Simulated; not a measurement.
# H_i (bond centre, by O) in HfO2 (P2_1/c), charge −1, part 2 of 2

How does the lattice of HfO2 (P2_1/c) respond to H_i (bond centre, by O) at charge −1, and which states lie at the filling edge? The model is a cell of 24 host atoms with 1 H put in.

Plane-wave PAW DFT, PBEsol; relaxation and single points of a defect supercell at fixed charge in a uniform background.

So far: Set-up; Relaxing the atoms, PBEsol.

## (2) Relaxing the atoms, PBEsol (continued)

Level of this step: plane-wave PAW DFT, PBEsol; relaxation of all atoms of a defect supercell at fixed charge in a uniform background; PAW set soft_1.

The steps of the relaxation:

```
step  energy less that of the first step (eV)  largest force component (eV/Å)
   1                                   0.0000                         30.5599
   2                                  -8.1209                         10.4331
   3                                 -10.8331                          3.5111
   4                                 -11.5896                          0.7901
   5                                 -11.8144                          0.6347
   6                                 -11.9446                          0.3085
   7                                 -11.9849                          0.4909
   8                                 -12.0716                          0.7624
   9                                 -12.3029                          0.9373
  10                                 -12.6366                          0.9535
  11                                 -12.9878                          1.2308
  12                                 -13.5401                          1.3534
  13                                 -14.0619                          1.2178
  14                                 -14.3703                          1.7063
  15                                 -14.8625                          1.5956
  16                                 -15.0552                          0.9727
  17                                 -15.1716                          0.2701
  18                                 -15.1300                          0.4280
  19                                 -15.1926                          0.0455
  20                                 -15.1936                          0.0155
```

Relaxation step 18 was tried and not accepted.

The atoms that moved most (Å, from the sites as typed, ahead of the random displacement, the mean shift of all atoms taken out):

```
atom      dx      dy      dz  length
 H25   0.893   0.771  -1.162   1.656
 O19  -0.175   0.176   0.259   0.359
 Hf3   0.004  -0.214   0.131   0.251
  O9  -0.238   0.028   0.048   0.245
 O22   0.169   0.092  -0.124   0.229
 O14  -0.141  -0.102   0.081   0.192
 O21  -0.079  -0.120   0.115   0.184
 O20  -0.099   0.083   0.043   0.136
```

The relaxed structure:

```xyz
25
Lattice="-0.8782 5.1775 5.1973 4.2179 0.0000 5.1957 5.0961 5.1775 -0.0016" Properties=species:S:1:pos:R:3 pbc="T T T"
Hf    0.8169    2.3111    3.7148
Hf    4.9485    7.4808    8.9682
Hf    8.0853    4.7377    4.2467
Hf    2.9673    4.9039    4.1298
Hf    3.3890    2.7505    1.4741
Hf    7.6447    7.9707    6.7332
Hf    5.4144    5.3711    6.3537
Hf    0.3031    5.3439    6.3921
O     6.2727    3.8654    5.1418
O     1.3812    3.7816    5.1448
O     2.3203    1.1528    2.7783
O     6.5453    6.4065    7.9781
O     6.9603    6.4741    5.3817
O     1.7773    6.4089    5.3840
O     1.8523    3.8933    2.5283
O     6.0638    9.0057    7.7617
O     0.1042    1.7991    1.7288
O     4.2777    6.9537    6.9607
O     4.4149    4.5084    1.0877
O     3.6131    4.4153    6.0687
O     4.0715    3.3066    3.5425
O     8.5376    8.6959    8.4992
O     4.6896    5.9787    4.3279
O     3.8095    5.8880    9.6001
H     3.1252    8.0146    4.8519
```

The largest force component ends at 0.0155 eV/Å, within the tolerance of 0.03 eV/Å. The energy fell by 15.19 eV, counted from the randomly displaced start.

Neighbours of H25 at the end:

```
atom  distance (Å)
 Hf5         1.922
 Hf3         1.999
 O22         2.071
 O14         2.163
  O9         2.222
 O19         2.240
 O23         2.620
 O18         2.627
 Hf2         2.680
```

## (3) Levels and charges at this geometry

The relaxed structure is kept and the sampling changed to a 2×2×2 shifted mesh. This run also reports how far each state near the gap is spread.

The sampling is now a 2×2×2 shifted mesh.

Contents of qm1.point/input.yaml:

```yaml
crystal:
  checkpoint: "../qm1.relax.run"
  host: checkpoint
total_charge: -1
basis:
  ecutwfc: 420
  xc_grid: 2
hamiltonian:
  xc: pbesol
  pseudopotentials: { kind: paw, paw: { folder: soft_1 }, xc_functional: pbe }
kpoints:
  mp_grid: { grid: [2, 2, 2], shift: [0.5, 0.5, 0.5] }
scf:
  occupations: { method: fermi_dirac, width: 0.01 }
  max_iter: 100
output:
  forces: true
  eigenvalues: true
  charged_corrections:
    epsilon: [[5.04, 0.0, 0.14], [0.0, 5.07, 0.0], [0.14, 0.0, 4.75]]
    static_epsilon: [[20.65, 0.0, 1.35], [0.0, 18.84, 0.0], [1.35, 0.0, 15.26]]
    defect_position: [0.959264, 0.197493, 0.44044]
  eigenstates: { localisation: true }
  populations: true
  band_densities: [{ bands: [v1, v1] }, { bands: [c1, c1] }]
  write_density: true
  write_potential: true
  volumetric_format: npy
checkpoint:
  read: "../qm1.relax.run"
  write: "../qm1.point.run"
  compress: false
  write_wavefunctions: false
  write_every: 100000
```

The run is started by

```console
> dft run input.yaml --threads 4 --pin off --max-ram 15073MiB --backend cpu --events-out ev --progress --plain --runs-dir out
```

Numbers of over 12 decimals in the logs are rounded to 6 here.

Output:

```text
[...]
crystal.checkpoint: the structure is that of <dir>, a `relax` run, at its step 20: its result, under pbesol at a charge of -1 e; 25 atoms read, 0 with a starting moment; crystal.structure_sha256 for this input is
[...]
Crystal: 25 atoms, lattice volume = 274.249 Å³
Basis set: ecut = 420 eV, 5373 PW (Γ), exchange–correlation on 100×90×100 points (8 copies of the dense FFT grid, shifted against one another)
Bands: 184, of which v1, the nominal top of the filled ones, is band 153 counted from 1 (152 counted from 0)
Symmetry: 1 space group operations
[...]
k-points: 4 of 8 (time reversal used)
[...]
Stability of the state it starts from, as read at its close in the unpolarized treatment: not read negative (Ritz values of 1 − χ₀K, real part plus size of imaginary part, from 1.1 to 1.6, by its mixing steps under no symmetry)
[...]
iter 1 solved again at ethr=3.51e-6 eV; its pass at ethr=3.10e-3 eV (dr2=1.07e-2 eV) is discarded
[...]
SCF iter   8: F=-133806.901860 eV  HF=-133806.901860 eV  |F-HF|=3.61e-9  |Δ(HF+E_count)|=   3.02e-8  Δρ=3.58e-6  dr2=2.92e-8  ethr=3.27e-11  ⟨swp⟩=9.5  Hψ=5929  notcnv=0
SCF 1 converged in 8 iterations: F = -133806.901860 eV  dr2 = 2.92e-8
[...]
SCF converged after 8 iterations
Free energy (F): -133806.901860 eV
[...]
Internal energy: -133806.901860 eV  (E = F + TS)
E sigma→0 (E₀):  -133806.901860 eV
Fermi energy:    15.775371 eV
[...]
--- Forces (eV/Å), atoms counted from 1 ---
  atom   1  Hf    -0.09522119    -0.05772129    -0.12774727
  atom   2  Hf    -0.01863063     0.03074523    -0.02636345
  [... 2 atoms left out ...]
  atom   5  Hf     0.13876139     0.05239172     0.00821942
  [... 2 atoms left out ...]
  atom   8  Hf    -0.02942024    -0.14144171    -0.16531735
  atom   9  O     -0.12063441    -0.11663075     0.25455923
  [... 1 atom left out ...]
  atom  11  O     -0.00704461    -0.10025589    -0.03857942
  [... 2 atoms left out ...]
  atom  14  O      0.03836456    -0.05041046    -0.10503097
  atom  15  O      0.01213832     0.06533439     0.03248447
  [... 2 atoms left out ...]
  atom  18  O     -0.04425763     0.03119478     0.34239246
  atom  19  O      0.17018021    -0.17376306    -0.02995733
  [... 5 atoms left out ...]
  atom  25  H     -0.09497761     0.06419771    -0.00353672
  max |Σ_I F_I| component: 1.04e-4 eV/Å
[...]
F Makov-Payne    = n/a  (the rows are of the electrons' constant alone; dft place-levels tells what screens the charge)
[...]
--- Band table (eV) ---
[...]
[... further k-points left out ...]
--- Löwdin populations: 25 sites ---
  site symbol       q [e]
     0     Hf     24.6940
     1     Hf     24.6845
  [... 2 atoms left out ...]
     4     Hf     24.8045
  [... 2 atoms left out ...]
     7     Hf     24.6917
     8      O      6.6520
  [... 1 atom left out ...]
    10      O      6.6716
  [... 2 atoms left out ...]
    13      O      6.6401
    14      O      6.6589
  [... 2 atoms left out ...]
    17      O      6.6314
    18      O      6.6192
  [... 5 atoms left out ...]
    24      H      1.1697
  spilling = 0.002762 (of n_electrons = 306.000000)
--- Band densities, each state counted as filled ---
  window                                       electrons  max residual (eV)  cut levels
  bands: [v1, v1]                               2.000000             3.3e-9           0
  bands: [c1, c1]                               2.000000             2.7e-5           0
```

Elapsed: 11 s, on 4 threads of Arm Neoverse V2, shared host; peak memory 1.3 GiB; 42 s of CPU time.

The column dr2 measures how far the density is from self-consistency, as an energy; F and HF (Harris–Foulkes) agree once it is small.

Under PBEsol at a 2×2×2 shifted mesh the largest force component on this structure is 0.37 eV/Å, so it isn't at rest in these settings.

States next to the filling edge at the first k-point, on the run's own zero (eigenstates.tsv). The participation number counts the atoms that a state is spread over, of 25; bands count from 0.

```
spin  band  energy (eV)  occupation  participation  largest share on  share
both   147       12.325        2.00           13.6               O20   0.16
both   148       12.372        2.00           12.9               O17   0.15
both   149       12.476        2.00           13.2               O21   0.14
both   150       12.515        2.00           14.6               O24   0.14
both   151       12.900        2.00            9.4               O24   0.20
both   152       14.071        2.00            5.9               H25   0.34
both   153       17.512        0.00           14.9               Hf6   0.14
both   154       17.710        0.00           16.5               Hf4   0.11
both   155       17.818        0.00           14.2               Hf2   0.18
both   156       18.093        0.00           16.1               Hf2   0.11
both   157       18.198        0.00           14.7               Hf8   0.13
```

Under PBEsol at the first k-point of a 2×2×2 shifted mesh, the highest filled state is spread over 6 of 25 atoms, and the lowest empty one, 3.44 eV above it, is spread over 15 of 25 atoms.

Valence electrons by atom (Löwdin), nearest atoms first, with the excess over far atoms of the same element, which can also hold differences between inequivalent host sites (the log counts sites from 0):

```
atom  distance from the centre (Å)  electrons  excess
 Hf5                          0.99     24.805   0.104
 O14                          1.14      6.640  -0.009
 H25                          1.65      1.170       -
  O9                          2.26      6.652   0.003
 O18                          2.27      6.631  -0.018
 O11                          2.31      6.672   0.023
 Hf2                          2.71     24.684  -0.016
 Hf8                          2.74     24.692  -0.008
```

Smooth density of the highest filled band in the ac plane at fractional y = 0.197, through the centre, with atoms of Hf and O within 0.45 Å of it.

Ten steps, logarithmic in the rise over the least value, from '0' (0.00 Å⁻³) to '9' (0.16 Å⁻³), each cell a mean:
```
343322222333332222333
344432222344433222344
445433222234332232345
756643222233323444346
877754322223334677535
665654322223335789863
353343332222235789986
454323322222234579997
255422222222223357887
055322222333222334565
565543332333223456533
655653333233223469864
443443343222222347863
233232343222222236985
322222233322222235786
432222233222222234566
332222332222222223454
343222332333222222332
443322222343322222233
433222222333222222333
```
Columns run along a (7.4 Å), rows up along c (7.3 Å). Atoms in or near the plane, at fractional coordinates: Hf at (0.44, 0.01), Hf at (0.05, 0.48), Hf at (0.00, 0.04), O at (0.87, 0.36), O at (0.09, 0.78).

Smooth density of the lowest empty band in the ac plane at fractional y = 0.197, through the centre, with atoms of Hf and O within 0.45 Å of it.

Values in Å⁻³, 11 rows by 16 columns, each cell a mean:
```
0.018 0.019 0.014 0.009 0.005 0.003 0.003 0.031 0.047 0.018 0.004 0.002 0.003 0.006 0.008 0.008
0.003 0.003 0.005 0.005 0.003 0.002 0.001 0.006 0.019 0.018 0.009 0.004 0.003 0.003 0.002 0.002
0.008 0.006 0.003 0.002 0.002 0.001 0.001 0.001 0.002 0.002 0.003 0.003 0.003 0.003 0.002 0.001
0.005 0.006 0.002 0.001 0.002 0.003 0.003 0.002 0.003 0.004 0.002 0.001 0.003 0.007 0.007 0.004
0.008 0.010 0.007 0.003 0.003 0.004 0.007 0.009 0.029 0.040 0.018 0.005 0.002 0.006 0.012 0.013
0.008 0.015 0.012 0.009 0.003 0.001 0.003 0.005 0.018 0.046 0.028 0.011 0.005 0.003 0.006 0.006
0.011 0.029 0.019 0.010 0.005 0.002 0.003 0.003 0.017 0.063 0.033 0.006 0.010 0.018 0.011 0.004
0.002 0.006 0.008 0.004 0.002 0.002 0.003 0.003 0.002 0.022 0.032 0.012 0.003 0.010 0.007 0.003
0.006 0.005 0.003 0.002 0.002 0.003 0.002 0.002 0.003 0.003 0.004 0.002 0.001 0.005 0.008 0.005
0.020 0.019 0.006 0.001 0.003 0.009 0.008 0.020 0.033 0.013 0.002 0.002 0.007 0.019 0.040 0.030
0.033 0.017 0.009 0.003 0.002 0.003 0.003 0.019 0.040 0.020 0.003 0.001 0.007 0.014 0.020 0.014
```
Columns run along a (7.4 Å), rows up along c (7.3 Å). Atoms in or near the plane, at fractional coordinates: Hf at (0.44, 0.01), Hf at (0.05, 0.48), Hf at (0.00, 0.04), O at (0.87, 0.36), O at (0.09, 0.78).

Valence density in the ac plane at fractional y = 0.197, through the centre, with atoms of Hf and O within 0.45 Å of it. It is the smooth field of the valence electrons, not physical close to the nuclei.

Values in e/Å³, 11 rows by 16 columns, each cell a mean:
```
 4  3  1  0  0  0  1  3  3  1  0  0  0  0  0  1
 1  1  0  0  0  0  0  0  0  0  0  0  0  0  0  1
 2  3  1  0  0  0  0  0  0  0  0  0  0  0  0  0
 1  1  1  0  0  0  0  0  0  0  0  0  0  0  0  0
 7  5  1  0  0  0  0  1  1  0  0  0  0  0  0  2
19 29  7  0  0  0  0  3  9  5  1  0  0  1  1  2
 2  6  3  1  1  1  1  1  4  5  1  0  1  4  3  1
 0  0  0  0  0  1  1  1  0  0  0  0  1  3  4  2
 0  0  0  0  0  0  1  0  0  0  0  0  0  0  1  1
 8  1  0  0  0  0  2  3  1  0  0  0  0  0  2  9
30  9  1  0  0  1  4 12  6  1  0  0  0  0  1 14
```
Columns run along a (7.4 Å), rows up along c (7.3 Å). Atoms in or near the plane, at fractional coordinates: Hf at (0.44, 0.01), Hf at (0.05, 0.48), Hf at (0.00, 0.04), O at (0.87, 0.36), O at (0.09, 0.78).

## (4) A series in k-mesh

Contents of qm1.s0/input.yaml:

```yaml
crystal:
  checkpoint: "../qm1.relax.run"
  host: checkpoint
total_charge: -1
basis:
  ecutwfc: 420
  xc_grid: 2
hamiltonian:
  xc: pbesol
  pseudopotentials: { kind: paw, paw: { folder: soft_1 }, xc_functional: pbe }
kpoints:
  mp_grid: { grid: [1, 1, 1] }
scf:
  occupations: { method: fermi_dirac, width: 0.01 }
  max_iter: 100
output:
  forces: true
  eigenvalues: true
  charged_corrections:
    epsilon: [[5.04, 0.0, 0.14], [0.0, 5.07, 0.0], [0.14, 0.0, 4.75]]
    static_epsilon: [[20.65, 0.0, 1.35], [0.0, 18.84, 0.0], [1.35, 0.0, 15.26]]
    defect_position: [0.959264, 0.197493, 0.44044]
checkpoint:
  read: "../qm1.relax.run"
  write: "../qm1.s0.run"
  compress: false
  write_wavefunctions: false
  write_every: 100000
```

Single points on the same structure, on Arm Neoverse V2, shared host:

```
            setting  threads  energy less the last (eV)  largest force (eV/Å)  SCF cycles   time  peak memory (GiB)
        1x1x1 Gamma        4                     0.4504                 0.327           8  1.9 s               0.54
1x1x1 quarter point        4                    -0.0869                 0.016           2  1.8 s               0.63
  1x1x1 zone corner        4                    -0.5122                 0.322           8  1.8 s               0.62
        2x2x2 Gamma        4                    -0.0023                 0.370           8  7.8 s                1.4
        3x3x3 Gamma        4                     0.0000                 0.366           8   31 s                1.6
```

From the caveats of place-levels on the PBEsol run of this state at a 2×2×2 shifted mesh, each cut to its opening words:

- charge −1: it parts from the run at its places by a charge that spreads by about 1.4 Å along one vector (1.1 Å or more is wide), by its potential at epsilon [[5.04, 0, [...]
- charge −1: its alignment with the host at atomic sites is doubtful: the mean over the far sites moves by +0.0895 eV from their farther parts to their nearer, more than [...]

## (5) Summary of results

```json
{"charge": "−1", "total moment": "none, the run has no spin polarisation", "energy gained in the first finished relaxation of this state as set up": "15.19 eV, from the start as set up", "largest displacement from the places given at the start": "1.66 Å", "neighbours of H25": "Hf 1.92, Hf 2.00, O 2.07, O 2.16, O 2.22, O 2.24 Å", "highest filled state at the first k-point": "spread over 6 of 25 atoms", "lowest empty state at the first k-point": "3.44 eV above it, spread over 15 of 25 atoms"}
```

**Reading.** At charge −1 the cell relaxes by 15.19 eV from its start (a figure that depends in part on that start) in its first finished relaxation; after the last one (PBEsol) atoms stand up to 1.66 Å from the places given at the start; at the first k-point the highest filled state is spread over 6 of 25 atoms and the lowest empty one lies 3.44 eV above it. place-levels (PBEsol) holds charge −1 at 0 μB, and puts (0/−1) at 1.83 eV (no change of the lowest state) above the valence top, with a gap of 4.07 eV. The energy fell by 15.194 eV from the randomly displaced start; against the sites as typed, H25 ends farthest off, by 1.66 Å, once the mean shift is taken out. H25 ends 1.65 Å from where it was put, so the defect's name tells the start alone. Against a neutral run at the same places, place-levels reads the difference in charge as wide (1.35 Å where it is widest against the cell, wide from 1.09 Å); the carrier so read can be that of either run. What this leaves open: the images are only 6.7 Å apart; PBEsol makes the gap too small and tends to spread out bound carriers; spin–orbit coupling, which can matter with heavy atoms, is left out; force components of up to 0.37 eV/Å remain in a run at the final settings.

[Logs are printed without paths, hosts, clocks, repeated set-up lines and the standing remarks that a program may print on its own settings, such as how far it seeks lower states.]

[Hosts, paths, dates, database ids (printed as entryN), source tags and the programs' standing remarks are cut or masked in the printed files.]

[A defect's name tells the site on which it was built; relaxed atoms can leave that site.]

[For some hosts the program warned that the k-mesh of the response run may be too coarse for force constants and the static dielectric constant; such warnings are not shown here.]
